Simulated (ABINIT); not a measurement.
## CsBr (Pm-3m): a self-consistent loop beyond G0W0, cycle by cycle

Aim: iterate the self-energy on CsBr (Pm-3m) and follow the gap from cycle to cycle.

Main program and level: ABINIT 10.8.3; PBE and many-body steps on it, plane waves.

Report form: the programs' logs are mostly left out.

The database entry behind the starting cell differs from later determinations by our own check (0.1 to 0.3 % short, probably kX units), so it need not match the best structure at ambient conditions.

## (1) Set-up

It takes space group Pm-3m (No. 221, cubic). The conventional cell has a = 4.286 Å, b = 4.286 Å, c = 4.286 Å, α = 90.00°, β = 90.00°, γ = 90.00°. Nearest to Cs lie 8 Br at 3.71 Å. Nearest to Br lie 8 Cs at 3.71 Å. Farther neighbours and most contacts between anions are not listed.

The cell and positions come from the Crystallography Open Database and are kept as given unless a step says otherwise. Spin-orbit coupling is left out unless a step names it.

## (2) Empty states on the mesh, 2×2×2 mesh, 44 bands

This step: ABINIT 10.8.3; DFT, PBE, plane waves, norm-conserving pseudopotentials.

The sums over transitions need many empty states on a uniform mesh; this step solves for them.

The input, run.abi:

```
acell 3*1.0 Angstrom
rprim 
  4.286000000000 0.000000000000 0.000000000000
  0.000000000000 4.286000000000 0.000000000000
  0.000000000000 0.000000000000 4.286000000000
ntypat 2
znucl 55 35
natom 2
typat 1 2
xred 
  0.000000000000 0.000000000000 0.000000000000
  0.500000000000 0.500000000000 0.500000000000
pp_dirpath "pseudos"
pseudos "Cs.upf, Br.upf"
ecut 19
ngkpt 2 2 2
nshiftk 1
shiftk 0 0 0
kptopt 1
chksymbreak 0
iscf -2
irdden 1
istwfk *1
nband 44
nbdbuf 4
tolwfr 1e-09
nstep 60
prtvol 0
indata_prefix "in"
outdata_prefix "out"
tmpdata_prefix "tmp"
```

Started as:

```bash
> OMP_NUM_THREADS=1 mpirun -n 4 abinit run.abi > log
```

Elapsed: 4.3 s, on 4 MPI ranks of Arm Neoverse V1, shared host; peak memory 0.24 GiB; 17 s of CPU time.

Numbers from this step:

| Quantity | Value |
| --- | --- |
| gap | 4.527 eV |
| k of the valence top | 0, 0, 0 |
| k of the conduction bottom | 0, 0, 0 |
| least direct gap | 4.527 eV |
| k points computed | 4 |
| lowest point of the top converged band, above the valence top | 25.78 eV |

On this mesh the gap is 4.527 eV.

The density comes from a self-consistent run that is not shown.

## (3) Screening, 2×2×2 mesh, 40 bands, screening to 87.1 eV

The RPA dielectric matrix is built and inverted for each q.

This step: RPA screening on PBE, plane waves, norm-conserving pseudopotentials.

Changes to run.abi since step 2:

```diff
@@ -20,10 +20,11 @@
 chksymbreak 0
-iscf -2
-irdden 1
 istwfk *1
-nband 44
-nbdbuf 4
-tolwfr 1e-09
-nstep 60
-prtvol 0
+occopt 1
+irdwfk 1
+optdriver 3
+nband 40
+ecuteps 3.2
+inclvkb 2
+awtr 1
+symchi 1
 indata_prefix "in"
```

Wall time 3.1 s (4 MPI ranks); peak memory 0.25 GiB; 12 s of CPU time.

This step gave:

- ε∞ with local fields, on this mesh, along the program's q direction: 3.465
- the same without local fields: 4.059
- plasma frequency: 16.74 eV
- plane waves in the screening matrix: 147

Local fields lower ε∞ by 15 %. On a Γ-centred mesh this coarse the value itself is usually too large, while a short band sum pulls it down.

## (4) G0W0

The self-energy is evaluated for the states that the input lists, and the levels follow from it, in one-shot runs by the linearised quasiparticle equation.

This step: G0W0 on PBE, plane waves, norm-conserving pseudopotentials.

Changes to run.abi since step 3:

```diff
@@ -23,8 +23,15 @@
 irdwfk 1
-optdriver 3
+optdriver 4
 nband 40
+gwcalctyp 0
+ecutsigx 19
+symsigma 1
+nkptgw 1
+kptgw 
+  0.0000000000 0.0000000000 0.0000000000
+bdgw 
+  6 11
 ecuteps 3.2
-inclvkb 2
-awtr 1
-symchi 1
+irdscr 1
+ppmodel 1
 indata_prefix "in"
```

The job ended after 2.8 s (4 MPI ranks; peak memory 0.09 GiB; 11 s of CPU time).

This step gave:

```
G0W0 gap on the points computed              : 6.214 eV
starting gap on the mesh                     : 4.527 eV
k of the valence top                         : 0, 0, 0
k of the conduction bottom                   : 0, 0, 0
Z at the valence top                         : 0.819
Z at the conduction bottom                   : 0.854
least direct G0W0 gap on the computed points : 6.214 eV
```

The gap on the mesh goes from 4.53 eV to 6.21 eV, a correction of +1.69 eV.

## (5) QSGW, cycle 1

This step: QSGW on PBE, plane waves, norm-conserving pseudopotentials.

Changes to run.abi since step 4:

```diff
@@ -25,10 +25,16 @@
 nband 40
-gwcalctyp 0
+gwcalctyp 28
 ecutsigx 19
-symsigma 1
-nkptgw 1
+symsigma 0
+nkptgw 4
 kptgw 
   0.0000000000 0.0000000000 0.0000000000
+  0.5000000000 0.0000000000 0.0000000000
+  0.5000000000 0.5000000000 0.0000000000
+  0.5000000000 0.5000000000 0.5000000000
 bdgw 
-  6 11
+  1 14
+  1 14
+  1 14
+  1 14
 ecuteps 3.2
```

The job ended after 5.4 s (4 MPI ranks; peak memory 0.41 GiB).

Numbers from this step:

| Quantity | Value |
| --- | --- |
| quasiparticle gap on the mesh | 6.54 eV |
| gap of the density functional on the mesh | 4.527 eV |
| k of the valence top | 0, 0, 0 |
| k of the conduction bottom | 0, 0, 0 |
| Z at the valence top | 1 |
| Z at the conduction bottom | 1 |
| least direct quasiparticle gap on the computed points | 6.54 eV |

Against G0W0 in ABINIT (2×2×2 mesh, 40 bands, screening to 87.1 eV, Godby-Needs plasmon pole), the gap moves by +0.326 eV.

## (6) Screening, 2×2×2 mesh, 40 bands, screening to 87.1 eV

This step: RPA screening on PBE, plane waves, norm-conserving pseudopotentials.

Changes to run.abi since step 5:

```diff
@@ -23,21 +23,13 @@
 irdwfk 1
-optdriver 4
+optdriver 3
 nband 40
+ecuteps 3.2
+inclvkb 2
+awtr 1
+symchi 1
 gwcalctyp 28
-ecutsigx 19
-symsigma 0
-nkptgw 4
-kptgw 
-  0.0000000000 0.0000000000 0.0000000000
-  0.5000000000 0.0000000000 0.0000000000
-  0.5000000000 0.5000000000 0.0000000000
-  0.5000000000 0.5000000000 0.5000000000
-bdgw 
-  1 14
-  1 14
-  1 14
-  1 14
-ecuteps 3.2
-irdscr 1
-ppmodel 1
+mbpt_sciss 2.405 eV
+nqptdm 1
+qptdm 
+  0 0 0
 indata_prefix "in"
```

Elapsed: 2.8 s, on 4 MPI ranks; peak memory 0.1 GiB.

Numbers from this step:

- ε∞ with local fields, on this mesh, along the program's q direction: 2.905
- the same without local fields: 3.321
- plasma frequency: 16.74 eV
- plane waves in the screening matrix: 147

This screening uses the functional's bands under a rigid shift, the mean opening of the cycle before.

## (7) Screening, 2×2×2 mesh, 40 bands, screening to 87.1 eV

This step: RPA screening on PBE from quasiparticle energies and orbitals, plane waves, norm-conserving pseudopotentials.

Changes to run.abi since step 6:

```diff
@@ -29,7 +29,9 @@
 symchi 1
+irdqps 1
 gwcalctyp 28
-mbpt_sciss 2.405 eV
-nqptdm 1
+nqptdm 3
 qptdm 
-  0 0 0
+  0.5000000000 0.0000000000 0.0000000000
+  0.5000000000 0.5000000000 0.0000000000
+  0.5000000000 0.5000000000 0.5000000000
 indata_prefix "in"
```

The input, mrgscr.stdin:

```
2
merged
q0_SCR
out_SCR
1
```

Started as:

```bash
> OMP_NUM_THREADS=1 mpirun -n 4 abinit run.abi > log; mrgscr < mrgscr.stdin
```

The job ended after 2.8 s (4 MPI ranks; peak memory 0.08 GiB).

This step gave:

* plasma frequency: 16.74 eV
* plane waves in the screening matrix: 147

This screening reads the quasiparticle levels of the cycle before.

## (8) QSGW, cycle 2

The corrected levels of the last cycle go back in.

This step: QSGW on PBE, plane waves, norm-conserving pseudopotentials.

Changes to run.abi since step 7:

```diff
@@ -23,12 +23,10 @@
 irdwfk 1
-optdriver 3
+optdriver 4
 nband 40
-ecuteps 3.2
-inclvkb 2
-awtr 1
-symchi 1
-irdqps 1
 gwcalctyp 28
-nqptdm 3
-qptdm 
+ecutsigx 19
+symsigma 0
+nkptgw 4
+kptgw 
+  0.0000000000 0.0000000000 0.0000000000
   0.5000000000 0.0000000000 0.0000000000
@@ -36,2 +34,11 @@
   0.5000000000 0.5000000000 0.5000000000
+bdgw 
+  1 14
+  1 14
+  1 14
+  1 14
+ecuteps 3.2
+irdscr 1
+ppmodel 1
+irdqps 1
 indata_prefix "in"
```

Started as:

```bash
> OMP_NUM_THREADS=1 mpirun -n 4 abinit run.abi > log
```

It took 5.4 s on 4 MPI ranks; peak memory 0.48 GiB.

This step gave:

| Property | Result |
| --- | --- |
| quasiparticle gap on the mesh | 7.025 eV |
| gap of the density functional on the mesh | 4.527 eV |
| k of the valence top | 0, 0, 0 |
| k of the conduction bottom | 0, 0, 0 |
| least direct quasiparticle gap on the computed points | 7.025 eV |

Against the cycle before, the gap moves by +0.485 eV.

## (9) Screening, 2×2×2 mesh, 40 bands, screening to 87.1 eV

This step: RPA screening on PBE, plane waves, norm-conserving pseudopotentials.

Changes to run.abi since step 8:

```diff
@@ -23,22 +23,13 @@
 irdwfk 1
-optdriver 4
+optdriver 3
 nband 40
+ecuteps 3.2
+inclvkb 2
+awtr 1
+symchi 1
 gwcalctyp 28
-ecutsigx 19
-symsigma 0
-nkptgw 4
-kptgw 
-  0.0000000000 0.0000000000 0.0000000000
-  0.5000000000 0.0000000000 0.0000000000
-  0.5000000000 0.5000000000 0.0000000000
-  0.5000000000 0.5000000000 0.5000000000
-bdgw 
-  1 14
-  1 14
-  1 14
-  1 14
-ecuteps 3.2
-irdscr 1
-ppmodel 1
-irdqps 1
+mbpt_sciss 2.814 eV
+nqptdm 1
+qptdm 
+  0 0 0
 indata_prefix "in"
```

Wall time 2.8 s (4 MPI ranks); peak memory 0.1 GiB.

Numbers from this step:

| Property | Result |
| --- | --- |
| ε∞ with local fields, on this mesh, along the program's q direction | 2.837 |
| the same without local fields | 3.233 |
| plasma frequency | 16.74 eV |
| plane waves in the screening matrix | 147 |

This screening uses the functional's bands under a rigid shift, the mean opening of the cycle before.

## (10) Screening, 2×2×2 mesh, 40 bands, screening to 87.1 eV

This step: RPA screening on PBE from quasiparticle energies and orbitals, plane waves, norm-conserving pseudopotentials.

Changes to run.abi since step 9:

```diff
@@ -29,7 +29,9 @@
 symchi 1
+irdqps 1
 gwcalctyp 28
-mbpt_sciss 2.814 eV
-nqptdm 1
+nqptdm 3
 qptdm 
-  0 0 0
+  0.5000000000 0.0000000000 0.0000000000
+  0.5000000000 0.5000000000 0.0000000000
+  0.5000000000 0.5000000000 0.5000000000
 indata_prefix "in"
```

mrgscr.stdin is that of step 7.

Started as:

```bash
> OMP_NUM_THREADS=1 mpirun -n 4 abinit run.abi > log; mrgscr < mrgscr.stdin
```

It took 2.7 s on 4 MPI ranks; peak memory 0.08 GiB; 11 s of CPU time.

Numbers from this step:

| Item | Value |
| --- | --- |
| plasma frequency | 16.74 eV |
| plane waves in the screening matrix | 147 |

This screening reads the quasiparticle levels of the cycle before.

## (11) QSGW, cycle 3

This step: QSGW on PBE, plane waves, norm-conserving pseudopotentials.

Changes to run.abi since step 10:

```diff
@@ -23,12 +23,10 @@
 irdwfk 1
-optdriver 3
+optdriver 4
 nband 40
-ecuteps 3.2
-inclvkb 2
-awtr 1
-symchi 1
-irdqps 1
 gwcalctyp 28
-nqptdm 3
-qptdm 
+ecutsigx 19
+symsigma 0
+nkptgw 4
+kptgw 
+  0.0000000000 0.0000000000 0.0000000000
   0.5000000000 0.0000000000 0.0000000000
@@ -36,2 +34,11 @@
   0.5000000000 0.5000000000 0.5000000000
+bdgw 
+  1 14
+  1 14
+  1 14
+  1 14
+ecuteps 3.2
+irdscr 1
+ppmodel 1
+irdqps 1
 indata_prefix "in"
```

Started as:

```bash
> OMP_NUM_THREADS=1 mpirun -n 4 abinit run.abi > log
```

Run time: 5.3 s. Hardware: 4 MPI ranks; peak memory 0.41 GiB.

This step gave:

* quasiparticle gap on the mesh: 7.034 eV
* gap of the density functional on the mesh: 4.527 eV
* k of the valence top: 0, 0, 0
* k of the conduction bottom: 0, 0, 0
* least direct quasiparticle gap on the computed points: 7.034 eV

Against the cycle before, the gap moves by +0.009 eV.

## (12) The runs together

Times are wall times on 4 MPI ranks of Arm Neoverse V1, shared host, good to a factor of about two. A run's time includes the screening step that it read.

| run | mesh | bands | screening cutoff (eV) | DFT gap (eV) | gap on the mesh (eV) | direct (eV) | ε∞ used | time |
| --- | --- | --- | --- | --- | --- | --- | --- | --- |
| G0W0 | 2×2×2 | 40 | 87.1 | 4.527 | 6.214 | 6.214 | 3.46 | 5.9 s |
| QSGW, cycle 1 | 2×2×2 | 40 | 87.1 | 4.527 | 6.540 | 6.540 | 3.46 | 8.4 s |
| QSGW, cycle 2 | 2×2×2 | 40 | 87.1 | 4.527 | 7.025 | 7.025 | 2.90 | 11 s |
| QSGW, cycle 3 | 2×2×2 | 40 | 87.1 | 4.527 | 7.034 | 7.034 | 2.84 | 11 s |

## (13) Summary of results

```
G0W0          : 6.214 eV
QSGW, cycle 1 : 6.540 eV
QSGW, cycle 2 : 7.025 eV
QSGW, cycle 3 : 7.034 eV
known limits  : not at the basis limit; no spin-orbit coupling; coarse k mesh
```

In words: Only the bands that the input lists are updated; the others, empty or deep, keep the functional's energies or take a rigid shift. QSGW ends at 7.03 eV, +0.82 eV from G0W0, after 3 cycles that took 27 s beside the first screening; the last moved the gap by 0.009 eV. Bands and cutoff are finite, so the gap is not at the basis limit. The miss can reach some tenths of an eV and take either sign; the mesh is an error of its own. The 2×2×2 mesh is coarse for this cell, which bears on the long-range parts of exchange and screening. In the updated screening the q = 0 part is built from Kohn-Sham bands under a rigid shift, the other q from the quasiparticle levels. The many-body steps are scalar-relativistic: spin-orbit coupling is not in them.

[Paths, hosts, dates, memory and timing lines, banners, echoed tables and standing remarks are left out of the program output.]

[Logs are printed without paths, hosts, clocks, repeated set-up lines and the standing remarks that a program may print on its own settings, such as how far it seeks lower states.]

[Runs of the session that timed out or met a known fault of the program may be left out.]

[Hosts, paths, dates, database ids (printed as entryN), source tags and the programs' standing remarks are cut or masked in the printed files.]

[G0W0 gaps are taken among the corrected bands and points alone; a level outside them can change the order at an edge.]

[Where the unnamed code stands beside ABINIT at settings called matched, ABINIT's density can come from a denser mesh and the files from another edition; pairs whose starting gaps differed by over 0.03 eV were left out, so agreement reads better than it is.]
